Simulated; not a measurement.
# Bilayer T-SnSe2: surface electronic structure, part 2 of 2

How far below the vacuum do the levels of bilayer T-SnSe2 lie, and where along the normal do they sit? Spin–orbit coupling is left out of the bands unless a step names it.

DFT, PBEsol, plane-wave PAW, default files, scalar-relativistic.

So far, gap on the k-mesh (eV): step 2 (relaxing the atoms) 0.637.

**3. Bands by layer (continued)**

Regions along c: top from 14.1 to 20.5 Å, middle from 10.1 to 14.1 Å.

States with weight above 0.08 nearest the zero at K of the zone, within the window kept, -7.5 to 5.7 eV (levels that the program groups as degenerate share a row):

```csv
E (eV),"weight, total","weight, top","weight, middle"
-7.38,1.00,0.39,0.22
-4.40,2.00,0.53,0.93
-3.90,1.00,0.27,0.47
-3.72,2.00,0.76,0.48
-3.37,1.00,0.29,0.41
-1.67,2.00,0.68,0.64
-0.49,2.00,0.57,0.85
1.05,1.00,0.30,0.39
2.18,1.00,0.33,0.35
4.68,2.00,0.74,0.51
```

States with weight above 0.08 nearest the zero at Γ of the zone, within the window kept, -7.5 to 5.7 eV (levels that the program groups as degenerate share a row):

```csv
E (eV),"weight, total","weight, top","weight, middle"
-1.99,1.00,0.30,0.39
-0.89,2.00,0.29,1.42
-0.67,2.00,0.67,0.66
-0.62,1.00,0.34,0.32
-0.41,2.00,0.85,0.30
-0.21,2.00,0.51,0.98
1.17,1.00,0.34,0.32
2.18,1.00,0.38,0.24
2.81,1.00,0.34,0.32
3.04,1.00,0.23,0.53
```

States with weight above 0.08 nearest the zero at M of the zone, within the window kept, -7.5 to 5.7 eV (levels that the program groups as degenerate share a row):

```csv
E (eV),"weight, total","weight, top","weight, middle"
-3.15,1.00,0.28,0.44
-2.71,1.00,0.26,0.47
-2.40,1.00,0.36,0.29
-2.24,1.00,0.36,0.29
-1.44,1.00,0.30,0.39
-0.88,1.00,0.31,0.38
-0.82,1.00,0.34,0.31
-0.32,1.00,0.26,0.49
0.60,1.00,0.32,0.35
1.02,1.00,0.35,0.29
```

The largest force component on a free atom is 0.097 eV/Å. The relaxation held a dispersion term that this run leaves out, so the two needn't agree; the term doesn't enter the levels.

**4. Field of 0.05 V/Å**

A field of 0.05 V/Å is put across the sheets, as a gate would, with the atoms held; the dipole correction keeps the images out.

input.yaml reads:

```yaml
crystal:
  lattice:
    - [3.8110000001, 0.0, 0.0]
    - [-1.9055000001, 3.3004228139, 0.0]
    - [0.0, 0.0, 24.191728]
  atoms:
    - { symbol: Se, position: [0.3333333333, 0.6666666667, 0.6812757922] }
    - { symbol: Sn, position: [0.0, 0.0, 0.6161808815] }
    - { symbol: Se, position: [0.6666666667, 0.3333333333, 0.5508321641] }
    - { symbol: Se, position: [0.3333333333, 0.6666666667, 0.4491678359] }
    - { symbol: Sn, position: [0.0, 0.0, 0.3838191185] }
    - { symbol: Se, position: [0.6666666667, 0.3333333333, 0.3187242078] }
kpoints:
  mp_grid: { grid: [12, 12, 1] }
  band_path:
    path:
      - [0.3333333333333, 0.3333333333333, 0.0]
      - [0.0, 0.0, 0.0]
      - [0.5, 0.0, 0.0]
      - [0.3333333333333, 0.3333333333333, 0.0]
    npoints: 16
scf:
  occupations: { method: fermi_dirac, width: 0.02 }
  n_extra_bands: 10
hamiltonian:
  xc: pbesol
  pseudopotentials: { kind: paw }
output:
  forces: true
  write_potential: true
  volumetric_format: []
  fatbands: true
efield:
  axis: 3
  dipole_correction: true
  amplitude: 0.05
```

Command:

```sh
dft run input.yaml --threads 4 --pin off --max-ram 11264MiB --backend cpu --events-out ev --progress --plain --runs-dir out
```

Run time: 37 s. Hardware: 4 threads of Arm Neoverse V1, shared host; peak memory 0.92 GiB.

This step gave:

* free energy: -33598.3438 eV
* Fermi energy: 1.551 eV
* symmetry operations: 6
* gap on the k-mesh: 0.6005 eV
* gap on the path: 0.5583 eV
* least direct gap on the path: 0.9226 eV
* valence top on path: 0.0423 eV
* dipole of the cell along the normal: 0.037 e*A

Electronic bands along the path, in eV, zero at the valence-band maximum; v1 is the highest filled band, c1 the lowest empty one:

```csv
point,v4,v3,v2,v1,c1,c2,c3,c4
K,-1.67,-1.67,-0.50,-0.49,1.05,2.18,4.67,4.68
halfway,-1.34,-1.18,-0.75,-0.04,1.94,2.02,4.41,4.55
Γ,-0.41,-0.41,-0.21,-0.21,1.17,2.18,2.81,3.04
halfway,-1.36,-0.57,-0.27,-0.13,1.31,1.99,3.83,4.21
M,-1.44,-0.88,-0.82,-0.32,0.60,1.02,3.69,3.96
halfway,-1.48,-1.44,-0.82,-0.43,1.34,1.56,4.54,4.83
K,-1.67,-1.67,-0.50,-0.49,1.05,2.18,4.67,4.68
```

Side by side:

```csv
quantity,this run,base run,difference
gap on the path (eV),0.5583,0.56070,-0.00240
gap on the k-mesh (eV),0.60054,0.60065,-1.1e-4
```

On this path the gap is indirect, 0.56 eV, with the valence top between K and Γ and the conduction bottom at M. The least direct gap is 0.92 eV.

**5. Field of 0.1 V/Å**

A field of 0.1 V/Å is put across the sheets, as a gate would, with the atoms held; the dipole correction keeps the images out.

input.yaml, as its differences from that of step 4:

```diff
@@ -35,2 +35,2 @@
   dipole_correction: true
-  amplitude: 0.05
+  amplitude: 0.1
```

Wall time 37 s (4 threads); peak memory 0.92 GiB; 2.5 min of CPU time.

This step gave:

| Property | Result |
| --- | --- |
| free energy | -33598.3466 eV |
| gap on the k-mesh | 0.6000 eV |
| gap on the path | 0.5578 eV |
| least direct gap on the path | 0.9219 eV |
| valence top on path | 0.0422 eV |
| dipole of the cell along the normal | 0.074 e*A |

The electronic bands at the labelled points (eV, zero at the valence-band maximum; v1 is the highest filled band, c1 the lowest empty one):

```csv
point,v4,v3,v2,v1,c1,c2,c3,c4
K,-1.68,-1.67,-0.50,-0.49,1.05,2.18,4.67,4.68
halfway,-1.34,-1.18,-0.75,-0.04,1.94,2.02,4.41,4.55
Γ,-0.41,-0.41,-0.21,-0.21,1.17,2.18,2.81,3.04
halfway,-1.36,-0.57,-0.27,-0.13,1.31,1.99,3.83,4.21
M,-1.45,-0.88,-0.82,-0.32,0.60,1.02,3.69,3.96
halfway,-1.48,-1.44,-0.82,-0.43,1.34,1.57,4.53,4.83
K,-1.68,-1.67,-0.50,-0.49,1.05,2.18,4.67,4.68
```

Side by side:

```csv
quantity,this run,base run,difference
gap on the path (eV),0.5578,0.56070,-0.00290
gap on the k-mesh (eV),0.60004,0.60065,-6.1e-4
```

Between step 4 and this run (field along the normal (V/Å) 0.1) the value for the gap on the k-mesh moves from 0.601 eV to 0.600 eV.

**6. Field of 0.2 V/Å**

A field of 0.2 V/Å is put across the sheets, as a gate would, with the atoms held; the dipole correction keeps the images out.

input.yaml, as its differences from that of step 5:

```diff
@@ -35,2 +35,2 @@
   dipole_correction: true
-  amplitude: 0.1
+  amplitude: 0.2
```

It took 38 s on 4 threads; peak memory 0.92 GiB.

Numbers from this step:

- free energy: -33598.3576 eV
- Fermi energy: 1.550 eV
- gap on the k-mesh: 0.5981 eV
- gap on the path: 0.5559 eV
- least direct gap on the path: 0.9191 eV
- dipole of the cell along the normal: 0.147 e*A

Electronic bands along the path, in eV, zero at the valence-band maximum; v1 is the highest filled band, c1 the lowest empty one:

```csv
point,v4,v3,v2,v1,c1,c2,c3,c4
K,-1.68,-1.67,-0.51,-0.48,1.05,2.18,4.66,4.69
halfway,-1.34,-1.19,-0.75,-0.04,1.93,2.03,4.40,4.54
Γ,-0.41,-0.41,-0.21,-0.21,1.17,2.17,2.81,3.04
halfway,-1.36,-0.57,-0.28,-0.13,1.31,1.99,3.82,4.21
M,-1.45,-0.88,-0.82,-0.32,0.60,1.02,3.68,3.96
halfway,-1.49,-1.44,-0.82,-0.43,1.34,1.57,4.53,4.83
K,-1.68,-1.67,-0.51,-0.48,1.05,2.18,4.66,4.69
```

The two runs compared:

```csv
quantity,this run,base run,difference
gap on the path (eV),0.5559,0.56070,-0.00480
gap on the k-mesh (eV),0.59810,0.60065,-0.00255
```

On this path the gap is indirect, 0.56 eV, with the valence top between K and Γ and the conduction bottom at M. The least direct gap is 0.92 eV.

**7. Field of 0.3 V/Å**

A field of 0.3 V/Å is put across the sheets, as a gate would, with the atoms held; the dipole correction keeps the images out.

input.yaml, as its differences from that of step 6:

```diff
@@ -35,2 +35,2 @@
   dipole_correction: true
-  amplitude: 0.2
+  amplitude: 0.3
```

Wall time 38 s (4 threads); peak memory 0.92 GiB; 2.5 min of CPU time.

Numbers from this step:

```yaml
free_energy: -33598.3761 eV
fermi_energy: 1.547 eV
gap_on_the_k_mesh: 0.5949 eV
gap_on_the_path: 0.5528 eV
least_direct_gap_on_the_path: 0.9145 eV
valence_top_on_path: 0.0421 eV
dipole_of_the_cell_along_the_normal: 0.221 e*A
```

The electronic bands at the labelled points (eV, zero at the valence-band maximum; v1 is the highest filled band, c1 the lowest empty one):

```csv
point,v4,v3,v2,v1,c1,c2,c3,c4
K,-1.68,-1.67,-0.51,-0.48,1.04,2.18,4.65,4.69
halfway,-1.34,-1.19,-0.75,-0.04,1.92,2.04,4.39,4.54
Γ,-0.42,-0.42,-0.20,-0.20,1.16,2.17,2.81,3.04
halfway,-1.36,-0.58,-0.28,-0.13,1.30,1.99,3.81,4.22
M,-1.45,-0.88,-0.82,-0.32,0.59,1.02,3.68,3.96
halfway,-1.49,-1.44,-0.82,-0.43,1.33,1.57,4.53,4.83
K,-1.68,-1.67,-0.51,-0.48,1.04,2.18,4.65,4.69
```

Side by side:

```csv
quantity,this run,base run,difference
gap on the path (eV),0.5528,0.56070,-0.00790
gap on the k-mesh (eV),0.59486,0.60065,-0.00580
```

Between step 4 and this run (field along the normal (V/Å) 0.3) the value for the gap on the k-mesh moves from 0.601 eV to 0.595 eV.

**8. Field of 0.4 V/Å**

A field of 0.4 V/Å is put across the sheets, as a gate would, with the atoms held; the dipole correction keeps the images out.

input.yaml, as its differences from that of step 7:

```diff
@@ -35,2 +35,2 @@
   dipole_correction: true
-  amplitude: 0.3
+  amplitude: 0.4
```

It took 38 s on 4 threads; peak memory 0.92 GiB; 2.5 min of CPU time.

This step gave:

| Property | Result |
| --- | --- |
| free energy | -33598.4019 eV |
| Fermi energy | 1.544 eV |
| gap on the k-mesh | 0.5904 eV |
| gap on the path | 0.5485 eV |
| least direct gap on the path | 0.9082 eV |
| valence top on path | 0.0419 eV |
| dipole of the cell along the normal | 0.295 e*A |

Electronic bands along the path, in eV, zero at the valence-band maximum; v1 is the highest filled band, c1 the lowest empty one:

```csv
point,v4,v3,v2,v1,c1,c2,c3,c4
K,-1.69,-1.67,-0.51,-0.47,1.04,2.18,4.64,4.69
halfway,-1.33,-1.19,-0.75,-0.04,1.90,2.05,4.37,4.53
Γ,-0.42,-0.42,-0.20,-0.20,1.16,2.17,2.81,3.05
halfway,-1.36,-0.58,-0.28,-0.12,1.30,1.99,3.80,4.22
M,-1.45,-0.89,-0.82,-0.32,0.59,1.02,3.67,3.96
halfway,-1.49,-1.44,-0.81,-0.43,1.32,1.58,4.52,4.82
K,-1.69,-1.67,-0.51,-0.47,1.04,2.18,4.64,4.69
```

Side by side:

```csv
quantity,this run,base run,difference
gap on the path (eV),0.5485,0.56070,-0.0122
gap on the k-mesh (eV),0.59040,0.60065,-0.0103
```

Between step 4 and this run (field along the normal (V/Å) 0.4) the value for the gap on the k-mesh moves from 0.601 eV to 0.590 eV.

**9. What came out**

```yaml
ionisation_potential: 5.80 eV
electron_affinity_kohn_sham: 5.24 eV
```

The valence top of bilayer T-SnSe2 lies 5.80 eV below the vacuum and the lowest empty level 5.24 eV. The gap on the path is indirect, from a point between K and Γ to M. At 21.2 eV the valence spectrum has its highest listed peaks within 10.4 eV at 0.5 eV (Se 4p), 1.3 eV (Se 4p), 2.2 eV (Se 4p), 2.6 eV (Se 4p) and 3.2 eV (Se 4p). At 1486.7 eV the valence spectrum has its highest listed peaks within 13 eV at 0.5 eV (Se 4p), 1.3 eV (Se 4p), 2.2 eV (Se 4p), 2.6 eV (Se 4p) and 11.9 eV (Se 4s), and the deeper Sn 4d line at 21.2 eV is higher still (without the spin–orbit splitting that a measurement shows). The shell named is the one with most of the intensity, cross sections included, not always the one with most states there. In the main run, from 1486.7 eV towards hard X-rays the Se 4s share grows by 25 points, as its cross section falls more slowly with photon energy than those of the shells it gains on. With a field of 0.4 V/Å along the normal, the gap on the path stays within 0.02 eV. The in-plane lattice is the parent's, not this functional's own, and band edges are sensitive to such strain. Where the k-mesh misses a band edge that the path finds, ionisation potential and affinity are moved to the path's edges (step: bands). Semilocal functionals put filled localised shells such as Sn 4d too near the top of the filled states. Spin–orbit coupling is left out, which matters for the heavy atoms here. The affinity uses the Kohn–Sham gap, which is too small, so the true affinity is lower and the true ionisation potential usually higher.

[Logs are printed without paths, hosts, clocks, repeated set-up lines and the standing remarks that a program may print on its own settings, such as how far it seeks lower states.]

[Hosts, paths, dates, database ids (printed as entryN), source tags and the programs' standing remarks are cut or masked in the printed files.]

[Maps of the electrostatic potential energy from the program leave out the sawtooth potential of an applied field or a dipole correction, so their vacuum need not be flat; work functions include it.]
